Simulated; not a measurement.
# MoS2: what the settings do to the optical spectrum, part 2 of 2

How far do the settings move the optical read-outs of MoS2? The cell comes from an older database entry, whose edges can differ from later determinations, mostly by under a per cent.

DFT, PBE, plane-wave PAW, default files, scalar-relativistic, independent-particle optical response without local fields.

So far, electronic dielectric constant ε∞, mean over x, y and z (by symmetry where fewer were run): step 2 (spectrum) 14.1.

The database entry behind the starting cell differs from later determinations by our own check (about 0.3 % long), so it need not match the best structure at ambient conditions.

## 6. Scissors of 1.6 eV

Input file input.yaml:

```yaml
crystal:
  lattice:
    - [3.169, 0.0, 0.0]
    - [-1.5845, 2.7444345046, 0.0]
    - [0.0, 0.0, 12.324]
  atoms:
    - { symbol: Mo, position: [0.6666666667, 0.3333333333, 0.75] }
    - { symbol: Mo, position: [0.3333333333, 0.6666666667, 0.25] }
    - { symbol: S, position: [0.6666666667, 0.3333333333, 0.377] }
    - { symbol: S, position: [0.3333333333, 0.6666666667, 0.877] }
    - { symbol: S, position: [0.6666666667, 0.3333333333, 0.123] }
    - { symbol: S, position: [0.3333333333, 0.6666666667, 0.623] }
kpoints:
  mp_grid: { grid: [9, 9, 2] }
scf:
  occupations: { method: fixed }
hamiltonian:
  xc: pbe
  pseudopotentials: { kind: paw }
output:
  optics:
    e_range: [0, 14]
    de: 0.05
    sigma: 0.1
    scissors: 1.6
    nscf_kmesh: { grid: [9, 9, 2] }
    bands: { spectra_wanted_up_to: 14 }
```

Started as:

```console
> dft run input.yaml --threads 4 --pin off --max-ram 8192MiB --backend cpu --events-out ev --progress --plain --runs-dir out
```

Numbers of over 12 decimals in the logs are rounded to 6 here.

The program printed:

```text
[...]
Crystal: 6 atoms, lattice volume = 107.183 Å³
Basis set: ecut = 420 eV, 2081 PW (Γ)
Bands: 32, of which v1, the nominal top of the filled ones, is band 26 counted from 1 (25 counted from 0)
[...]
k-points: 24 of 162
[...]
SCF 1 converged in 10 iterations: F = -13525.540966 eV  dr2 = 1.08e-12
[...]
SCF converged after 10 iterations
Free energy (F): -13525.540966 eV
[...]
Fermi energy:    10.897347 eV
[...]
(head of the table of spectra)
# eps_inf(xx yy zz) = 11.546510 11.546510 7.895535
# eps_inf_bands = all
# eps_inf_summed_bands(xx yy zz) = 11.483375 11.483375 7.832099
# eps_inf_completed(xx yy zz) = 11.546510 11.546510 7.895535
# k_sum = mesh_cells
# eps2_relative_error = 0.0009
# eps_inf_relative_error = 0.0040
# f_sum_n_eff(xx yy zz) = 39.131228 39.131228 39.346430 of n_electrons = 52.000000
# f_sum_n_eff_momentum_only(xx yy zz) = 42.364030 42.364030 42.407446
# n_bands = 60
# n_bands_set_by = photon_energy
# valid_up_to_ev = 17.321974
# evaluated_top_ev = 83.850000
# all_electron_strengths = true
# band_completion = completed
# lanczos_steps = 7
# wanted_up_to_ev = 14.000000
# change_inside_cells = 0.0005 (estimated)
```

Elapsed: 76 s, on 4 threads of Intel Xeon at 2.50GHz (Skylake/Cascade Lake), shared host; peak memory 1.1 GiB.

Read-outs, printed or worked out from the files:

* electronic dielectric constant ε∞, mean over x, y and z (by symmetry where fewer were run): 10.33
* absorption onset, first axis (α over 10⁴ cm⁻¹, or the direct gap if that lies higher): 3.254 eV
* main peak of Im epsilon, first axis: 4.497 eV
* centre of weight of the strongest loss peak in the window: 10.16 eV
* photocurrent from vertical transitions in a film 500 nm thick on a perfect mirror (two passes), AM1.5G, no front reflection, all carriers collected: 0.9278 mA/cm²
* least direct gap on the mesh: 3.254 eV
* bands summed: 60
* spectra valid up to: 17.32 eV
* electrons in the f-sum: 39.13

The Im ε, E ∥ x or y has structure finer than the step of the table below, so its rows give means over 0.5 eV, whole bins alone (the curve runs from 0 to 14 eV). Peaks (eV: height): base run 2.90: 29.7, 4.35: 18.4, 10.30: 6.13; scissors of 1.6 eV 4.50: 29.7, 5.95: 18.4, 11.90: 6.13.

The runs together, line E ∥ x or y. Table of Im ε, E ∥ x or y by photon energy; means over each step:

```
photon energy (eV)  base run  scissors of 1.6 eV
               1.0         0                   0
               1.5     0.793                   0
               2.0      8.17                   0
               2.5      24.9                   0
               3.0      26.1               0.160
               3.5      14.0                6.72
               4.0      15.3                21.3
               4.5      15.5                27.9
               5.0      11.8                15.2
               5.5      10.8                14.8
               6.0      8.05                16.0
               6.5      5.70                12.3
               7.0      4.90                11.1
               7.5      4.19                8.51
               8.0      2.41                6.01
               8.5      1.74                5.01
               9.0      2.79                4.39
               9.5      3.85                2.82
              10.0      5.20                1.79
              10.5      5.77                2.43
              11.0      5.23                3.73
              11.5      4.56                4.84
              12.0      3.54                5.88
              12.5      3.14                5.25
              13.0      2.80                4.81
              13.5      2.54                3.67
```

ε∞ goes from 14.1 to 10.3, the least direct gap goes from 1.65 to 3.25 eV, the onset goes from 1.65 to 3.25 eV and the main peak goes from 2.90 to 4.50 eV, at about the same cost.

## 7. Scissors of 2 eV

input.yaml: that of step 6 with these lines changed.

```diff
@@ -24,3 +24,3 @@
     sigma: 0.1
-    scissors: 1.6
+    scissors: 2.0
     nscf_kmesh: { grid: [9, 9, 2] }
```

The program printed:

```text
[...]
Crystal: 6 atoms, lattice volume = 107.183 Å³
Basis set: ecut = 420 eV, 2081 PW (Γ)
Bands: 32, of which v1, the nominal top of the filled ones, is band 26 counted from 1 (25 counted from 0)
[...]
k-points: 24 of 162
[...]
SCF 1 converged in 10 iterations: F = -13525.540966 eV  dr2 = 1.08e-12
[...]
SCF converged after 10 iterations
Free energy (F): -13525.540966 eV
[...]
Fermi energy:    10.897347 eV
[...]
(head of the table of spectra)
# eps_inf(xx yy zz) = 10.834697 10.834697 7.539344
# eps_inf_bands = all
# eps_inf_summed_bands(xx yy zz) = 10.769276 10.769276 7.471732
# eps_inf_completed(xx yy zz) = 10.834697 10.834697 7.539344
# k_sum = mesh_cells
# eps2_relative_error = 0.0009
# eps_inf_relative_error = 0.0041
# f_sum_n_eff(xx yy zz) = 39.002666 39.002666 39.150619 of n_electrons = 52.000000
# f_sum_n_eff_momentum_only(xx yy zz) = 42.216825 42.216825 42.182411
# n_bands = 59
# n_bands_set_by = photon_energy
# valid_up_to_ev = 17.553113
# evaluated_top_ev = 84.000000
# all_electron_strengths = true
# band_completion = completed
# lanczos_steps = 7
# wanted_up_to_ev = 14.000000
# change_inside_cells = 0.0007 (estimated)
```

The job ended after 73 s (4 threads; peak memory 1.1 GiB; 4.6 min of CPU time).

Read-outs, printed or worked out from the files:

- electronic dielectric constant ε∞, mean over x, y and z (by symmetry where fewer were run): 9.736
- absorption onset, first axis (α over 10⁴ cm⁻¹, or the direct gap if that lies higher): 3.654 eV
- main peak of Im epsilon, first axis: 4.897 eV
- centre of weight of the strongest loss peak in the window: 10.58 eV
- photocurrent from vertical transitions in a film 500 nm thick on a perfect mirror (two passes), AM1.5G, no front reflection, all carriers collected: 0.2323 mA/cm²
- least direct gap on the mesh: 3.654 eV
- bands summed: 59
- spectra valid up to: 17.55 eV
- electrons in the f-sum: 39.00

The Im ε, E ∥ x or y has structure finer than the step of the table below, so its rows give means over 0.5 eV, whole bins alone (the curve runs from 0 to 14 eV). Peaks (eV: height): base run 2.90: 29.7, 4.35: 18.4, 10.30: 6.13; scissors of 2 eV 4.90: 29.7, 6.35: 18.4, 12.30: 6.13.

The runs together, line E ∥ x or y. The Im ε, E ∥ x or y by photon energy; means over each step:

```
photon energy (eV)  base run  scissors of 2 eV
               1.0         0                 0
               1.5     0.793                 0
               2.0      8.17                 0
               2.5      24.9                 0
               3.0      26.1                 0
               3.5      14.0             0.793
               4.0      15.3              8.17
               4.5      15.5              24.9
               5.0      11.8              26.1
               5.5      10.8              14.0
               6.0      8.05              15.3
               6.5      5.70              15.5
               7.0      4.90              11.8
               7.5      4.19              10.8
               8.0      2.41              8.05
               8.5      1.74              5.70
               9.0      2.79              4.90
               9.5      3.85              4.19
              10.0      5.20              2.41
              10.5      5.77              1.74
              11.0      5.23              2.79
              11.5      4.56              3.85
              12.0      3.54              5.20
              12.5      3.14              5.77
              13.0      2.80              5.23
              13.5      2.54              4.56
```

ε∞ goes from 14.1 to 9.74, the least direct gap goes from 1.65 to 3.65 eV, the onset goes from 1.65 to 3.65 eV and the main peak goes from 2.90 to 4.90 eV, at about the same cost.

## 8. Cost and result

Times are for 4 threads of Intel Xeon at 2.50GHz (Skylake/Cascade Lake), shared host. The series side by side:

```
no.                 run  absorption onset, first axis (α over 10⁴ cm⁻¹, or the direct gap if that lies higher) (eV)  electronic dielectric constant ε∞, mean over x, y and z (by symmetry where fewer were run)  main peak of Im epsilon, first axis (eV)  time  memory (GiB)
  1            spectrum                                                                                       1.654                                                                                       14.10                                     2.897  84 s           1.2
  2  scissors of 0.4 eV                                                                                       2.054                                                                                       12.85                                     3.297  80 s           1.1
  3  scissors of 0.8 eV                                                                                       2.454                                                                                       11.85                                     3.697  77 s           1.2
  4  scissors of 1.2 eV                                                                                       2.854                                                                                       11.02                                     4.097  80 s           1.1
  5  scissors of 1.6 eV                                                                                       3.254                                                                                       10.33                                     4.497  76 s           1.1
  6    scissors of 2 eV                                                                                       3.654                                                                                       9.736                                     4.897  73 s           1.1
```

## 9. Summary of results

* electronic dielectric constant ε∞, mean over x, y and z (by symmetry where fewer were run) (independent particles): 14.1
* absorption onset, first axis (α over 10⁴ cm⁻¹, or the direct gap if that lies higher): 1.65 eV
* main peak of Im epsilon, first axis: 2.90 eV
* centre of weight of the strongest loss peak in the window, first axis: 8.47 eV
* photocurrent from vertical transitions in a film 500 nm thick on a perfect mirror (two passes), AM1.5G, no front reflection, all carriers collected: 23.9 mA/cm²

What this shows: ε∞ moves most in “scissors of 2 eV” (-31 %), “scissors of 1.6 eV” (-27 %) and “scissors of 1.2 eV” (-22 %). Lines 0.1 eV wide carry a tail of absorption under the direct gap, past the threshold already at 1.60 eV. Across the runs of step 8 the absorption onset, first axis (α over 10⁴ cm⁻¹, or the direct gap if that lies higher) runs from 1.65 eV (spectrum) to 3.65 eV (scissors of 2 eV). Excitons and phonon-assisted transitions are missing, and so are local fields; PBE gaps are as a rule too small, which pulls the onset down and ε∞ up. In the base run ε includes the program's bounded estimate of what the bands above those summed add.

[Logs are printed without paths, hosts, clocks, repeated set-up lines and the standing remarks that a program may print on its own settings, such as how far it seeks lower states.]

[Hosts, paths, dates, database ids (printed as entryN), source tags and the programs' standing remarks are cut or masked in the printed files.]
